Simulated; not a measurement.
# H_N (+3) in a 120-atom cell of Be3N2 (P6_3/mmc), part 2 of 2

One charge state (+3) of a hydrogen on a lattice site in Be3N2 (P6_3/mmc), run in a cell of 120 host atoms with 1 N taken out and 1 H put in.

Plane-wave PAW DFT, PBEsol and r2SCAN; relaxation and single points of a defect supercell at fixed charge in a uniform background.

So far. Step 4 (Single point on the relaxed structure, r2SCAN): Under r2SCAN at one point at (¼, ¼, ¼), the highest filled state is spin up, spread over 61 of 120 atoms, and the lowest empty one, 0.11 eV above it, is spin down, spread over 59 of 120 atoms.

## 5. A run that was set up wrongly

The same state is set up once more, with less care.

File qp3_M1.try0/input.yaml:

```yaml
crystal:
  lattice:
    - [8.51188336, 4.91433815, 0.0]
    - [-8.51188336, 4.91433815, 0.0]
    - [0.0, 0.0, 9.71005664]
  atoms:
    - { symbol: Be, position: [-0.00041462, 0.3327575, 0.0783512] }
    - { symbol: Be, position: [0.164956, 0.16555516, 0.0769614] }
    - { symbol: Be, position: [0.33301862, -0.0014039, 0.07832163] }
    - { symbol: Be, position: [-0.00027881, 0.1661869, 0.57936991] }
    - { symbol: Be, position: [0.16593004, -0.00078105, 0.57952073] }
    - { symbol: Be, position: [0.31376059, 0.31422747, 0.58317247] }
    - { symbol: Be, position: [3.784e-05, 0.16745773, 0.92201024] }
    - { symbol: Be, position: [0.16791201, 0.00029328, 0.92231255] }
    - { symbol: Be, position: [0.33380302, 0.33345299, 0.92306009] }
    - { symbol: Be, position: [-0.00098832, 0.33334794, 0.42116687] }
    - { symbol: Be, position: [0.165181, 0.1646195, 0.4179978] }
    - { symbol: Be, position: [0.33324076, -0.00074594, 0.42110542] }
    - { symbol: Be, position: [0.00029567, 0.00015865, 0.24743192] }
    - { symbol: Be, position: [0.16742124, 0.33321879, 0.24489252] }
    - { symbol: Be, position: [0.33309995, 0.16710876, 0.24104488] }
    - { symbol: Be, position: [0.00107123, 0.00094604, 0.75461712] }
    - { symbol: Be, position: [0.16626102, 0.33440707, 0.75611219] }
    - { symbol: Be, position: [0.33455249, 0.16612674, 0.7539051] }
    - { symbol: "N", position: [0.00076071, 0.00070992, -0.00013015] }
    - { symbol: "N", position: [0.16752146, 0.33394364, 0.00011203] }
    - { symbol: "N", position: [0.3340483, 0.16739402, 0.00166361] }
    - { symbol: "N", position: [0.0004691, 0.00024951, 0.49995234] }
    - { symbol: "N", position: [0.16935991, 0.33495189, 0.49993943] }
    - { symbol: "N", position: [0.33532654, 0.16960313, 0.50087648] }
    - { symbol: "N", position: [0.00094955, 0.33334252, 0.24964762] }
    - { symbol: "N", position: [0.16613635, 0.16607323, 0.24807347] }
    - { symbol: "N", position: [0.33344586, 0.0007807, 0.24962087] }
    - { symbol: "N", position: [0.00129809, 0.16801479, 0.75073534] }
    - { symbol: "N", position: [0.16815169, 0.00121649, 0.7509603] }
    - { symbol: "N", position: [0.33430527, 0.33414705, 0.74979749] }
    - { symbol: Be, position: [0.00178475, 0.83434769, 0.07792444] }
    - { symbol: Be, position: [0.1670846, 0.6674236, 0.07823568] }
    - { symbol: Be, position: [0.33329106, 0.50039537, 0.07728189] }
    - { symbol: Be, position: [0.00222639, 0.66783083, 0.57948037] }
    - { symbol: Be, position: [0.16492618, 0.50097215, 0.58224815] }
    - { symbol: Be, position: [0.33402741, 0.83500484, 0.57933455] }
    - { symbol: Be, position: [0.00267593, 0.66828428, 0.92238988] }
    - { symbol: Be, position: [0.16580662, 0.50060665, 0.92330877] }
    - { symbol: Be, position: [0.33330415, 0.83455561, 0.92203446] }
    - { symbol: Be, position: [0.00194803, 0.83476625, 0.4207274] }
    - { symbol: Be, position: [0.16598185, 0.66725536, 0.42101125] }
    - { symbol: Be, position: [0.31393783, 0.50033605, 0.41741326] }
    - { symbol: Be, position: [0.00229034, 0.50118165, 0.24617316] }
    - { symbol: Be, position: [0.1679529, 0.83427505, 0.24875059] }
    - { symbol: Be, position: [0.33527706, 0.66918651, 0.24552283] }
    - { symbol: Be, position: [-0.00082908, 0.4998454, 0.75295427] }
    - { symbol: Be, position: [0.16684143, 0.83332485, 0.75092373] }
    - { symbol: Be, position: [0.33174349, 0.66587167, 0.75783431] }
    - { symbol: "N", position: [0.00082533, 0.50046018, 0.0004416] }
    - { symbol: "N", position: [0.16743321, 0.83390047, 0.00036229] }
    - { symbol: "N", position: [0.33400154, 0.66706247, -0.00056512] }
    - { symbol: "N", position: [0.0003985, 0.50054125, 0.50038049] }
    - { symbol: "N", position: [0.1672318, 0.83362417, 0.50035866] }
    - { symbol: "N", position: [0.33517207, 0.66612913, 0.49973521] }
    - { symbol: "N", position: [6.575e-05, 0.83301689, 0.24932044] }
    - { symbol: "N", position: [0.16778595, 0.66715774, 0.24953076] }
    - { symbol: "N", position: [0.3343107, 0.5005938, 0.25054304] }
    - { symbol: "N", position: [0.00040435, 0.66772555, 0.75100421] }
    - { symbol: "N", position: [0.16639172, 0.50073002, 0.75221884] }
    - { symbol: "N", position: [0.33392199, 0.83342881, 0.75077827] }
    - { symbol: Be, position: [0.5008166, 0.33364316, 0.077129] }
    - { symbol: Be, position: [0.66749445, 0.16634202, 0.07794334] }
    - { symbol: Be, position: [0.8347131, 0.00195431, 0.07818249] }
    - { symbol: Be, position: [0.50169305, 0.16474938, 0.58277433] }
    - { symbol: Be, position: [0.66783797, 0.00239374, 0.57942805] }
    - { symbol: Be, position: [0.83487714, 0.3334863, 0.57954528] }
    - { symbol: Be, position: [0.50014427, 0.16548649, 0.92367253] }
    - { symbol: Be, position: [0.66842639, 0.00170497, 0.92239444] }
    - { symbol: Be, position: [0.83537372, 0.33351466, 0.92228689] }
    - { symbol: Be, position: [0.49989603, 0.31040935, 0.41612856] }
    - { symbol: Be, position: [0.66768904, 0.16605314, 0.42077878] }
    - { symbol: Be, position: [0.83466996, 0.0015071, 0.42087908] }
    - { symbol: Be, position: [0.50133198, 0.00207322, 0.24761845] }
    - { symbol: Be, position: [0.66952956, 0.335146, 0.24400926] }
    - { symbol: Be, position: [0.83451688, 0.16782858, 0.24898279] }
    - { symbol: Be, position: [0.49992831, -0.00109629, 0.75452428] }
    - { symbol: Be, position: [0.66596517, 0.33142616, 0.75907488] }
    - { symbol: Be, position: [0.8333816, 0.16660568, 0.75132557] }
    - { symbol: "N", position: [0.50051189, 0.00040233, -0.00019066] }
    - { symbol: "N", position: [0.66725378, 0.33387503, -0.00051669] }
    - { symbol: "N", position: [0.8341044, 0.1671922, 0.00020971] }
    - { symbol: "N", position: [0.50074049, 0.0006022, 0.49988802] }
    - { symbol: "N", position: [0.66590341, 0.33526592, 0.49980871] }
    - { symbol: "N", position: [0.83354632, 0.16726488, 0.50019907] }
    - { symbol: "N", position: [0.50073766, 0.33398663, 0.25030143] }
    - { symbol: "N", position: [0.66734978, 0.1676639, 0.24929603] }
    - { symbol: "N", position: [0.83316021, -8.047e-05, 0.24951167] }
    - { symbol: "N", position: [0.50082184, 0.16618561, 0.75264335] }
    - { symbol: "N", position: [0.66780168, 0.00020145, 0.75098989] }
    - { symbol: "N", position: [0.83357825, 0.33378914, 0.75098001] }
    - { symbol: Be, position: [0.49939306, 0.8349852, 0.07682456] }
    - { symbol: Be, position: [0.66726578, 0.66697651, 0.07703007] }
    - { symbol: Be, position: [0.83532619, 0.49980598, 0.07651255] }
    - { symbol: Be, position: [0.49972481, 0.68874026, 0.58390972] }
    - { symbol: Be, position: [0.69198679, 0.50014121, 0.58505655] }
    - { symbol: Be, position: [0.83686621, 0.83637242, 0.58313422] }
    - { symbol: Be, position: [0.5009116, 0.66787204, 0.92324941] }
    - { symbol: Be, position: [0.66772497, 0.50064536, 0.92337247] }
    - { symbol: Be, position: [0.83562214, 0.83601072, 0.92389342] }
    - { symbol: Be, position: [0.50080036, 0.83648268, 0.4177801] }
    - { symbol: Be, position: [0.69169823, 0.6920311, 0.41532824] }
    - { symbol: Be, position: [0.83668552, 0.50035335, 0.41729573] }
    - { symbol: Be, position: [0.50105246, 0.50086245, 0.24604023] }
    - { symbol: Be, position: [0.66663243, 0.83516839, 0.24107477] }
    - { symbol: Be, position: [0.83531039, 0.66652562, 0.24275344] }
    - { symbol: Be, position: [0.50049628, 0.50029746, 0.75462661] }
    - { symbol: Be, position: [0.66809065, 0.83386472, 0.75541294] }
    - { symbol: Be, position: [0.83420035, 0.66819427, 0.75844407] }
    - { symbol: "N", position: [0.50077108, 0.50056101, 0.00011508] }
    - { symbol: "N", position: [0.66721501, 0.8337118, 0.00117237] }
    - { symbol: "N", position: [0.83389272, 0.66713392, -9.131e-05] }
    - { symbol: H, position: [0.49138338, 0.49709012, 0.50024513] }
    - { symbol: "N", position: [0.66588039, 0.8310092, 0.50093601] }
    - { symbol: "N", position: [0.83090549, 0.66553464, 0.50020978] }
    - { symbol: "N", position: [0.50030369, 0.83478578, 0.24786633] }
    - { symbol: "N", position: [0.66736105, 0.66720782, 0.25024086] }
    - { symbol: "N", position: [0.83496412, 0.50021934, 0.24750936] }
    - { symbol: "N", position: [0.50056456, 0.66703672, 0.75004194] }
    - { symbol: "N", position: [0.66738079, 0.50043671, 0.75025362] }
    - { symbol: "N", position: [0.8351065, 0.83503321, 0.75287373] }
  host:
    repeats: [2, 2, 1]
    atoms:
      - { symbol: Be, position: [0.0, 0.66666667, 0.07824696] }
      - { symbol: Be, position: [0.33333333, 0.33333333, 0.07824696] }
      # ... 28 more atoms of the perfect host
total_charge: 3
basis:
  ecutwfc: 420
  xc_grid: 2
  ecutrho_ratio: 2
hamiltonian:
  xc: pbesol
kpoints:
  mp_grid: { grid: [1, 1, 1], shift: [0.25, 0.25, 0.25] }
magnetization:
  spin_polarized: true
  initial_magnetization: 1
  spin_locking: { lock_magnetization: hard }
scf:
  occupations: { method: fixed }
  max_iter: 50
output:
  forces: true
  eigenvalues: true
  charged_corrections:
    epsilon: [4.54, 4.54, 5.47]
    static_epsilon: [11.71, 11.71, 32.82]
    defect_position: [0.5, 0.5, 0.5]
```

On the command line:

```
$ dft run input.yaml --threads 4 --pin off --max-ram 7536MiB --backend cpu --events-out ev --progress --plain --runs-dir out
```

Run time: 49 s. Hardware: 4 threads of Arm Neoverse V2, shared host; peak memory 2.5 GiB.

The setting was moved on purpose (a density cutoff under four times the waves'), yet the run converged, and its energy lies within 1 meV an atom of the base run's, at the same geometry.

What was changed: basis.ecutrho_ratio = 2.

Its energy stands 0.028 eV below that of the sound run.

From the caveats of place-levels on the PBEsol run of this state at a 2×2×2 shifted mesh, each cut to its opening words:

- charge +3 (1 μB): it parts from the run at its places by a charge that spreads by about 2.9 Å along one vector (1.5 Å or more is wide), by its potential at epsilon [4.54, 4.54, [...]
- charge +3 (1 μB): a band-filling correction moves a carrier to the host's band edge, which changes its energy by -0.616 eV
- charge +3 (1 μB): the host's ions (past the first shell or, of a walk that freed a part, those that it held) aren't shown at rest: they stand up to 0.091 Å off their sites, 0.24 [...]
- charge +3 (1 μB): its moments are held at its close (magnetization.spin_locking), by a field of 0.012 eV a Bohr magneton, and its energy and levels are of the state that this [...]

## 6. Results

```
charge                                                                     : +3
total moment                                                               : 1.00 μB, locked in the input
energy gained in the first finished relaxation of this state as set up     : 4.49 eV, from the randomly displaced start
largest displacement from the ideal sites (PBEsol)                         : 0.25 Å
neighbours of H112 (PBEsol)                                                : Be 1.94, Be 1.95, Be 2.02, Be 2.05, Be 2.11, Be 2.12 Å
move of H112 off its site                                                  : 0.08 Å
states at the filling edge (PBEsol, 2×2×2 shifted mesh)                    : filled in part
highest filled state at the first k-point (r2SCAN, one point at (¼, ¼, ¼)) : spin up, spread over 61 of 120 atoms
lowest empty state at the first k-point (r2SCAN, one point at (¼, ¼, ¼))   : 0.11 eV above it, spin down, spread over 59 of 120 atoms
```

What this shows: At charge +3 the cell relaxes by 4.49 eV from its start (a figure that depends in part on that start) in its first finished relaxation; after the last one (PBEsol) atoms stand up to 0.25 Å from the ideal sites; at the first k-point (r2SCAN, one point at (¼, ¼, ¼)) the highest filled state is spread over 61 of 120 atoms and the lowest empty one lies 0.11 eV above it. place-levels (PBEsol) holds charge +3 at 1 μB, and puts (+3/+2) at 0.00 eV (with band filling) above the valence top, with a gap of 3.25 eV. The energy fell by 4.492 eV from the randomly displaced start; against the sites as typed, Be95 ends farthest off, by 0.25 Å, once the mean shift is taken out. Under PBEsol at a 2×2×2 shifted mesh the largest force component on this structure is 0.18 eV/Å, so it isn't at rest in these settings. Against a neutral run at the same places, place-levels reads the difference in charge as wide (2.87 Å where it is widest against the cell, wide from 1.47 Å); the carrier so read can be that of either run. Under PBEsol at a 2×2×2 shifted mesh, some levels at the filling edge are filled in part, under a smearing of 0.01 eV. Under PBEsol at a 2×2×2 shifted mesh, the place-levels run that reads this state adds a band-filling term of -0.62 eV, which it does where it finds carriers beyond a band edge of the host. Under PBEsol the spin or a carrier reads as spread out; as far as it is, those hyperfine couplings shrink as the cell grows and aren't those of a centre alone. Under r2SCAN at one point at (¼, ¼, ¼), the place-levels run that reads this state adds a band-filling term of -0.61 eV, which it does where it finds carriers beyond a band edge of the host. Keep in mind (PBEsol results): PBEsol makes the gap too small and tends to spread out bound carriers; force components of up to 0.18 eV/Å remain in a run at the final settings.

[Logs are printed without paths, hosts, clocks, repeated set-up lines and the standing remarks that a program may print on its own settings, such as how far it seeks lower states.]

[Hosts, paths, dates, database ids (printed as entryN), source tags and the programs' standing remarks are cut or masked in the printed files.]

[A defect's name tells the site on which it was built; relaxed atoms can leave that site.]

[For some hosts the program warned that the k-mesh of the response run may be too coarse for force constants and the static dielectric constant; such warnings are not shown here.]
